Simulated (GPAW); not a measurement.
## Cost against accuracy in the optics of SrO

Aim: to see which settings the spectrum of SrO depends on, and what each costs. The cell comes from an older database entry, whose edges can differ from later determinations, mostly by under a per cent.

Main program and level: GPAW 26.7.0; DFT, PBE, plane-wave PAW (GPAW data sets), scalar-relativistic, RPA, optical limit.

The database entry behind the starting cell differs from later determinations by our own check (about 0.5 % short), so it need not match the best structure at ambient conditions.

## (1) Starting point

Symmetry: Fm-3m, No. 225, cubic system. Conventional cell: a = 5.133 Å, b = 5.133 Å, c = 5.133 Å, α = 90.00°, β = 90.00°, γ = 90.00°. Nearest to Sr lie 6 O at 2.57 Å. Nearest to O lie 6 Sr at 2.57 Å. Farther neighbours and most contacts between anions are not listed.

## (2) Ground state

First the ground state: is it a metal or has it a gap?

This step: DFT, PBE, plane-wave PAW (GPAW data sets), scalar-relativistic, ground state (GPAW 26.7.0).

Input file gs.py:

```python
from ase import Atoms
from ase.dft.bandgap import bandgap
from gpaw import GPAW, PW, FermiDirac

atoms = Atoms(['Sr', 'O'],
              cell=[[0.000000000000, 2.566300000000, 2.566300000000],
                    [2.566300000000, 0.000000000000, 2.566300000000],
                    [2.566300000000, 2.566300000000, 0.000000000000]],
              scaled_positions=[[0.500000000000, 0.500000000000, 0.500000000000],
                                [0.000000000000, 0.000000000000, 0.000000000000]],
              pbc=[True, True, True])
atoms.calc = GPAW(mode=PW(500), xc='PBE', kpts={'size': (8, 8, 8), 'gamma': True},
                  occupations=FermiDirac(0.05), maxiter=150, txt='gs.txt')
print('energy (eV)', atoms.get_potential_energy())
print('Fermi level (eV)', atoms.calc.get_fermi_level())
print('valence electrons', atoms.calc.get_number_of_electrons())
print('gap (eV)', bandgap(atoms.calc, output=None)[0])
print('direct gap (eV)', bandgap(atoms.calc, direct=True, output=None)[0])
atoms.calc.write('gs.gpw')
```

On the command line:

```sh
$ OMP_NUM_THREADS=1 python gs.py
```

Numbers of over 12 decimals in the logs are rounded to 6 here.

Output:

```text
__  _  _
 | _ |_)|_||  |
 |__||  | ||/\| - 26.7.0

Versions:
  Python: 3.12.14
  ASE:    3.29.0
  Numpy:  2.5.5
  Scipy:  1.18.1
  Libxc:  7.0.0

Input parameters:
  mode=PW(ecut=500.0),
  kpts=MonkhorstPack(size=(8, 8, 8), gamma=True),
  maxiter=150,
  occupations=Occupations(name='fermi-dirac', width=0.05, fixmagmom=False),
  xc=XC(name='PBE')

Diagonalizing LCAO Hamiltonian
Converting LCAO to pw mode

[...]
|          7 |         5.152 |     2.000 |
|          8 |         9.197 |     0.000 |

Gap: 3.362 eV
Transition (v -> c):
  (s=0, k=0, n=7, [0.00, 0.00, 0.00]) -> (s=0, k=24, n=8, [0.50, 0.50, 0.00])
Direct/indirect transitions are different
Direct gap: 3.424 eV
Transition at: (s=0, k=24, n=7, [0.50, 0.50, 0.00])

--- standard output ---
energy (eV) -11.865147
Fermi level (eV) 6.178363
valence electrons 16.0
gap (eV) 3.361679
direct gap (eV) 3.424002
[key lines of the parts left out:]
Converged in 10 steps
Free energy:     -11.865147
dipole moment: (-14.455467, -14.455467, -14.455467)  # |e|*Ang
```

Elapsed: 4.6 s, on 1 thread of Arm Neoverse V2, shared host; peak memory 0.13 GiB.

This step gave:

* energy: -11.87 eV
* Fermi energy: 6.178 eV
* gap on the k-mesh: 3.362 eV
* direct gap on the mesh: 3.424 eV
* electrons: 16

There is a gap, 3.36 eV on this mesh (points off the mesh can give less), so no carriers' term is needed.

## (3) Bands for the response

The response needs many more empty bands than the density does.

This step: DFT, PBE, plane-wave PAW (GPAW data sets), scalar-relativistic, bands at fixed density (GPAW 26.7.0).

Input file nscf.py:

```python
from ase.dft.bandgap import bandgap
from gpaw import GPAW, FermiDirac

calc = GPAW('gs.gpw').fixed_density(kpts={'size': (12, 12, 12), 'gamma': True}, nbands=41, convergence={'bands': 35},
                                    occupations=FermiDirac(0.001), txt='nscf.txt')
print('gap (eV)', bandgap(calc, output=None)[0])
print('direct gap (eV)', bandgap(calc, direct=True, output=None)[0])
print('top band over the Fermi level (eV)', min(calc.get_eigenvalues(kpt=k)[34] for k in range(len(calc.get_ibz_k_points()))) - calc.get_fermi_level())
calc.write('full.gpw', mode='all')
```

On the command line:

```sh
$ OMP_NUM_THREADS=1 python nscf.py
```

Output:

```text
Diagonalizing LCAO Hamiltonian
Converting LCAO to pw mode
convergence criteria:
- Maximum integral of absolute [eigenst]ate change: 4e-08 eV^2 / valence electron
maximum number of iterations: 150

SCF iterations
|iter     |      energy | eigst |  dens |
|iter:   1||             | +3.71 |       |
|iter:   2||             | +2.22 |       |
|iter:   3||             | +1.06 |       |
[...]
|iter:  11||             | -6.16 |       |
|iter:  12||             | -6.70 |       |
|iter:  13||             | -7.42c|       |
SCF steps: 13
  __  _  _
 | _ |_)|_||  |
 |__||  | ||/\| - 26.7.0

Versions:
  Python: 3.12.14
  ASE:    3.29.0
  Numpy:  2.5.5
  Scipy:  1.18.1
  Libxc:  7.0.0

Input parameters:
  mode=PW(ecut=500.0),
  convergence={'bands': 35},
  gpts=array([20, 20, 20]),
  kpts=MonkhorstPack(size=(12, 12, 12), gamma=True),
  maxiter=150,
  nbands=41,
  occupations=Occupations(name='fermi-dirac', width=0.001, fixmagmom=False),
  parallel={},
  xc=XC(name='PBE')

--- standard output ---
gap (eV) 3.361666
direct gap (eV) 3.423989
top band over the Fermi level (eV) 40.933439
```

Run time: 45 s. Hardware: 1 thread; peak memory 0.19 GiB.

## (4) Dielectric function, RPA

Transitions between filled and empty bands, summed over the zone, give the optical response, so mesh, band count and broadening shape it.

The induced potential is part of this response.

This step: DFT, PBE, plane-wave PAW (GPAW data sets), scalar-relativistic, RPA, optical limit (GPAW 26.7.0).

Input file df.py:

```python
from gpaw.response.df import DielectricFunction

df = DielectricFunction('full.gpw', frequencies={'type': 'nonlinear', 'domega0': 0.03, 'omega2': 8},
                        ecut=50,
                        eta=0.15,
                        nbands=35,
                        txt='df.txt')
for direction in ['x']:
    df.get_dielectric_function(xc='RPA', direction=direction, filename=f'df_{direction}.csv')
```

On the command line:

```sh
$ OMP_NUM_THREADS=1 python df.py
```

Output:

```text
Using integrator: PointIntegrator
NonLinearFrequencyDescriptor(from 0.000 to 79.533 eV, 519 points)
Nonperiodic BCs:  [False False False]
Using integrator: PointIntegrator
NonLinearFrequencyDescriptor(from 0.000 to 79.533 eV, 519 points)
Nonperiodic BCs:  [False False False]

Calculating chi0 body with:
    Ground state adapter containing:
    Number of spins: 1
    Number of kpoints: 1728
    Number of irreducible kpoints: 72
    Number of completely occupied states: 8
    Number of partially occupied states: 8

    Linear response parametrization:
    q_c: [0.0, 0.0, 0.0]
[...]
Calculating chi0 optical extensions with:
    Ground state adapter containing:
    Number of spins: 1
    Number of kpoints: 1728
    Number of irreducible kpoints: 72
    Number of completely occupied states: 8
    Number of partially occupied states: 8

    Linear response parametrization:
    Number of frequency points: 519
    Planewave cutoff: 50.0
    Number of bands: 35
    Number of planewaves: 27
    Broadening (eta): 0.15
Integrating chi0 head and wings.

Symmetries of q_c:
    Direct symmetries (Uq -> q): 48
    Indirect symmetries (TUq -> q): 0
In total 48 allowed symmetries.

72 groups of equivalent kpoints. 95.833333% reduction.

Integral kind: spectral function wings
```

It took 6.4 s on 1 thread; peak memory 0.22 GiB.

Numbers from this step:

```
electronic dielectric constant ε∞, mean over x, y and z (by symmetry where fewer were run) : 3.581
main peak of Im epsilon, first axis                                                        : 9.378 eV
```

Values under the direct gap are tails of Lorentzian lines. Table of Im ε, E ∥ x by photon energy; read off at these points:

photon energy (eV), Im ε, E ∥ x and a bar:
```
     0.00       0.00 
     0.50       0.01 
     1.00       0.01 
     1.50       0.02 
     2.00       0.04 
     2.50       0.06 
     3.00       0.11 #
     3.50       0.44 ###
     4.00       1.14 #######
     4.50       1.86 ###########
     5.00       1.80 ###########
     5.50       1.94 ############
     6.00       2.59 ################
     6.50       2.65 ################
     7.00       2.94 ##################
     7.50       3.50 ######################
     7.61       3.63 ######################
     8.00       3.54 ######################
     8.50       2.87 ##################
     9.00       3.36 #####################
     9.35       4.87 ##############################
     9.50       4.65 #############################
    10.00       3.50 ######################
    10.50       2.95 ##################
    11.00       2.27 ##############
    11.50       1.69 ##########
    12.00       1.22 #######
    12.50       0.81 #####
    13.00       0.74 #####
    13.43       1.60 ##########
    13.50       1.58 ##########
```

## (5) Scissors of 0.4 eV

A scissors shift moves all empty bands up rigidly, as a cheap stand-in for the quasiparticle correction.

Edit df.py of step 4 so:

```diff
@@ -6,2 +6,3 @@
                         nbands=35,
+                        eshift=0.4,
                         txt='df.txt')
```

On the command line:

```sh
$ OMP_NUM_THREADS=1 python df.py
```

Output:

```text
Using integrator: PointIntegrator
NonLinearFrequencyDescriptor(from 0.000 to 79.533 eV, 519 points)
Nonperiodic BCs:  [False False False]
Using integrator: PointIntegrator
NonLinearFrequencyDescriptor(from 0.000 to 79.533 eV, 519 points)
Nonperiodic BCs:  [False False False]

Calculating chi0 body with:
    Ground state adapter containing:
    Number of spins: 1
    Number of kpoints: 1728
    Number of irreducible kpoints: 72
    Number of completely occupied states: 8
    Number of partially occupied states: 8

    Linear response parametrization:
    q_c: [0.0, 0.0, 0.0]
[...]
Calculating chi0 optical extensions with:
    Ground state adapter containing:
    Number of spins: 1
    Number of kpoints: 1728
    Number of irreducible kpoints: 72
    Number of completely occupied states: 8
    Number of partially occupied states: 8

    Linear response parametrization:
    Number of frequency points: 519
    Planewave cutoff: 50.0
    Number of bands: 35
    Number of planewaves: 27
    Broadening (eta): 0.15
Integrating chi0 head and wings.

Symmetries of q_c:
    Direct symmetries (Uq -> q): 48
    Indirect symmetries (TUq -> q): 0
In total 48 allowed symmetries.

72 groups of equivalent kpoints. 95.833333% reduction.

Integral kind: spectral function wings
```

The job ended after 6.3 s (1 thread; peak memory 0.22 GiB).

Numbers from this step:

| Item | Value |
| --- | --- |
| electronic dielectric constant ε∞, mean over x, y and z (by symmetry where fewer were run) | 3.466 |
| main peak of Im epsilon, first axis | 9.778 eV |

The runs together. The Im ε by photon energy; read off at these points:

```tsv
photon energy (eV)	base run	scissors of 0.4 eV
0.00	0	0
0.50	0.00707	0.00579
1.00	0.0149	0.0121
1.50	0.0245	0.0195
2.00	0.0379	0.0292
2.50	0.0603	0.0435
3.00	0.114	0.0688
3.50	0.438	0.139
4.00	1.14	0.578
4.50	1.86	1.15
5.00	1.80	1.80
5.50	1.94	2.03
6.00	2.59	2.06
6.50	2.65	2.53
7.00	2.94	2.81
7.50	3.50	3.04
7.61	3.63	3.07
8.00	3.54	3.62
8.50	2.87	3.51
9.00	3.36	2.72
9.35	4.87	3.26
9.50	4.65	3.63
9.75	3.78	4.87
10.00	3.50	4.29
10.50	2.95	3.33
11.00	2.27	2.75
11.50	1.69	2.19
12.00	1.22	1.57
12.50	0.809	1.10
13.00	0.745	0.775
13.43	1.60	0.771
13.50	1.58	0.853
```

ε∞ goes from 3.58 to 3.47 and the main peak goes from 9.38 to 9.78 eV, at about the same cost with the bands' step included (this step alone took 6.3 s, against 6.4 s).

## (6) Scissors of 0.8 eV

Edit df.py of step 5 so:

```diff
@@ -6,3 +6,3 @@
                         nbands=35,
-                        eshift=0.4,
+                        eshift=0.8,
                         txt='df.txt')
```

On the command line:

```sh
$ OMP_NUM_THREADS=1 python df.py
```

Output:

```text
Using integrator: PointIntegrator
NonLinearFrequencyDescriptor(from 0.000 to 79.533 eV, 519 points)
Nonperiodic BCs:  [False False False]
Using integrator: PointIntegrator
NonLinearFrequencyDescriptor(from 0.000 to 79.533 eV, 519 points)
Nonperiodic BCs:  [False False False]

Calculating chi0 body with:
    Ground state adapter containing:
    Number of spins: 1
    Number of kpoints: 1728
    Number of irreducible kpoints: 72
    Number of completely occupied states: 8
    Number of partially occupied states: 8

    Linear response parametrization:
    q_c: [0.0, 0.0, 0.0]
[...]
Calculating chi0 optical extensions with:
    Ground state adapter containing:
    Number of spins: 1
    Number of kpoints: 1728
    Number of irreducible kpoints: 72
    Number of completely occupied states: 8
    Number of partially occupied states: 8

    Linear response parametrization:
    Number of frequency points: 519
    Planewave cutoff: 50.0
    Number of bands: 35
    Number of planewaves: 27
    Broadening (eta): 0.15
Integrating chi0 head and wings.

Symmetries of q_c:
    Direct symmetries (Uq -> q): 48
    Indirect symmetries (TUq -> q): 0
In total 48 allowed symmetries.

72 groups of equivalent kpoints. 95.833333% reduction.

Integral kind: spectral function wings
```

Run time: 6.3 s. Hardware: 1 thread; peak memory 0.22 GiB.

Read-outs, printed or worked out from the files:

```
electronic dielectric constant ε∞, mean over x, y and z (by symmetry where fewer were run) : 3.364
main peak of Im epsilon, first axis                                                        : 10.18 eV
```

The runs together. Table of Im ε by photon energy; read off at these points:

```tsv
photon energy (eV)	base run	scissors of 0.8 eV
0.000	0	0
0.250	0.00349	0.00239
0.500	0.00707	0.00483
0.750	0.0108	0.00735
1.000	0.0149	0.0100
1.250	0.0194	0.0129
1.500	0.0245	0.0160
1.750	0.0306	0.0194
2.000	0.0379	0.0234
2.250	0.0474	0.0279
2.500	0.0603	0.0334
2.750	0.0797	0.0402
3.000	0.114	0.0489
3.250	0.198	0.0607
3.500	0.438	0.0782
3.750	0.797	0.108
4.000	1.14	0.176
4.250	1.08	0.381
4.500	1.86	0.739
4.750	1.46	1.06
5.000	1.80	1.07
5.250	2.18	1.72
5.500	1.94	1.53
5.750	2.30	1.75
6.000	2.59	2.23
6.250	2.34	1.92
6.500	2.65	2.22
6.750	2.76	2.58
7.000	2.94	2.41
7.250	3.11	2.53
7.500	3.50	2.78
7.612	3.63	2.82
7.750	3.37	2.92
8.000	3.54	3.07
8.250	3.33	3.43
8.500	2.87	3.50
8.750	2.76	3.48
9.000	3.36	3.41
9.250	4.45	2.96
9.350	4.87	2.79
9.500	4.65	2.70
9.750	3.78	3.26
10.000	3.50	4.16
10.165	3.21	4.90
10.250	3.11	4.78
10.500	2.95	3.91
10.750	2.48	3.60
11.000	2.27	3.17
11.250	2.04	3.03
11.500	1.69	2.56
11.750	1.53	2.28
12.000	1.22	2.07
12.250	0.974	1.79
12.500	0.809	1.56
12.750	0.702	1.29
13.000	0.745	1.02
13.250	1.20	0.834
13.425	1.60	0.766
13.500	1.58	0.726
13.750	1.51	0.720
```

ε∞ goes from 3.58 to 3.36 and the main peak goes from 9.38 to 10.2 eV, at about the same cost with the bands' step included (this step alone took 6.3 s, against 6.4 s).

## (7) Scissors of 1.2 eV

Edit df.py of step 6 so:

```diff
@@ -6,3 +6,3 @@
                         nbands=35,
-                        eshift=0.8,
+                        eshift=1.2,
                         txt='df.txt')
```

On the command line:

```sh
$ OMP_NUM_THREADS=1 python df.py
```

Output:

```text
Using integrator: PointIntegrator
NonLinearFrequencyDescriptor(from 0.000 to 79.533 eV, 519 points)
Nonperiodic BCs:  [False False False]
Using integrator: PointIntegrator
NonLinearFrequencyDescriptor(from 0.000 to 79.533 eV, 519 points)
Nonperiodic BCs:  [False False False]

Calculating chi0 body with:
    Ground state adapter containing:
    Number of spins: 1
    Number of kpoints: 1728
    Number of irreducible kpoints: 72
    Number of completely occupied states: 8
    Number of partially occupied states: 8

    Linear response parametrization:
    q_c: [0.0, 0.0, 0.0]
[...]
Calculating chi0 optical extensions with:
    Ground state adapter containing:
    Number of spins: 1
    Number of kpoints: 1728
    Number of irreducible kpoints: 72
    Number of completely occupied states: 8
    Number of partially occupied states: 8

    Linear response parametrization:
    Number of frequency points: 519
    Planewave cutoff: 50.0
    Number of bands: 35
    Number of planewaves: 27
    Broadening (eta): 0.15
Integrating chi0 head and wings.

Symmetries of q_c:
    Direct symmetries (Uq -> q): 48
    Indirect symmetries (TUq -> q): 0
In total 48 allowed symmetries.

72 groups of equivalent kpoints. 95.833333% reduction.

Integral kind: spectral function wings
```

Wall time 6.3 s (1 thread); peak memory 0.22 GiB.

This step gave:

- electronic dielectric constant ε∞, mean over x, y and z (by symmetry where fewer were run): 3.271
- main peak of Im epsilon, first axis: 10.59 eV

The runs together. The Im ε by photon energy; read off at these points:

```tsv
photon energy (eV)	base run	scissors of 1.2 eV
0.000	0	0
0.250	0.00349	0.00203
0.500	0.00707	0.00408
0.750	0.0108	0.00620
1.000	0.0149	0.00841
1.250	0.0194	0.0108
1.500	0.0245	0.0133
1.750	0.0306	0.0161
2.000	0.0379	0.0192
2.250	0.0474	0.0227
2.500	0.0603	0.0267
2.750	0.0797	0.0315
3.000	0.114	0.0374
3.250	0.198	0.0447
3.500	0.438	0.0544
3.750	0.797	0.0680
4.000	1.14	0.0891
4.250	1.08	0.128
4.500	1.86	0.237
4.750	1.46	0.508
5.000	1.80	0.847
5.250	2.18	1.18
5.500	1.94	1.16
5.750	2.30	1.89
6.000	2.59	1.51
6.250	2.34	1.90
6.500	2.65	2.08
6.750	2.76	2.00
7.000	2.94	2.39
7.250	3.11	2.58
7.500	3.50	2.33
7.612	3.63	2.44
7.750	3.37	2.76
8.000	3.54	2.81
8.250	3.33	2.99
8.500	2.87	3.19
8.750	2.76	3.59
9.000	3.36	3.29
9.250	4.45	3.54
9.350	4.87	3.47
9.500	4.65	3.23
9.750	3.78	2.79
10.000	3.50	2.87
10.250	3.11	3.49
10.500	2.95	4.70
10.591	2.77	4.92
10.750	2.48	4.47
11.000	2.27	3.75
11.250	2.04	3.42
11.500	1.69	3.09
11.750	1.53	2.86
12.000	1.22	2.41
12.250	0.974	2.25
12.500	0.809	2.02
12.750	0.702	1.61
13.000	0.745	1.51
13.250	1.20	1.15
13.425	1.60	1.00
13.500	1.58	0.941
13.750	1.51	0.794
```

ε∞ goes from 3.58 to 3.27 and the main peak goes from 9.38 to 10.6 eV, at about the same cost with the bands' step included (this step alone took 6.3 s, against 6.4 s).

[end of part 1 of 2]

[Machine, clock and banner lines and Python warnings are left out of the logs.]

[Logs are printed without paths, hosts, clocks, repeated set-up lines and the standing remarks that a program may print on its own settings, such as how far it seeks lower states.]

[Hosts, paths, dates, database ids (printed as entryN), source tags and the programs' standing remarks are cut or masked in the printed files.]
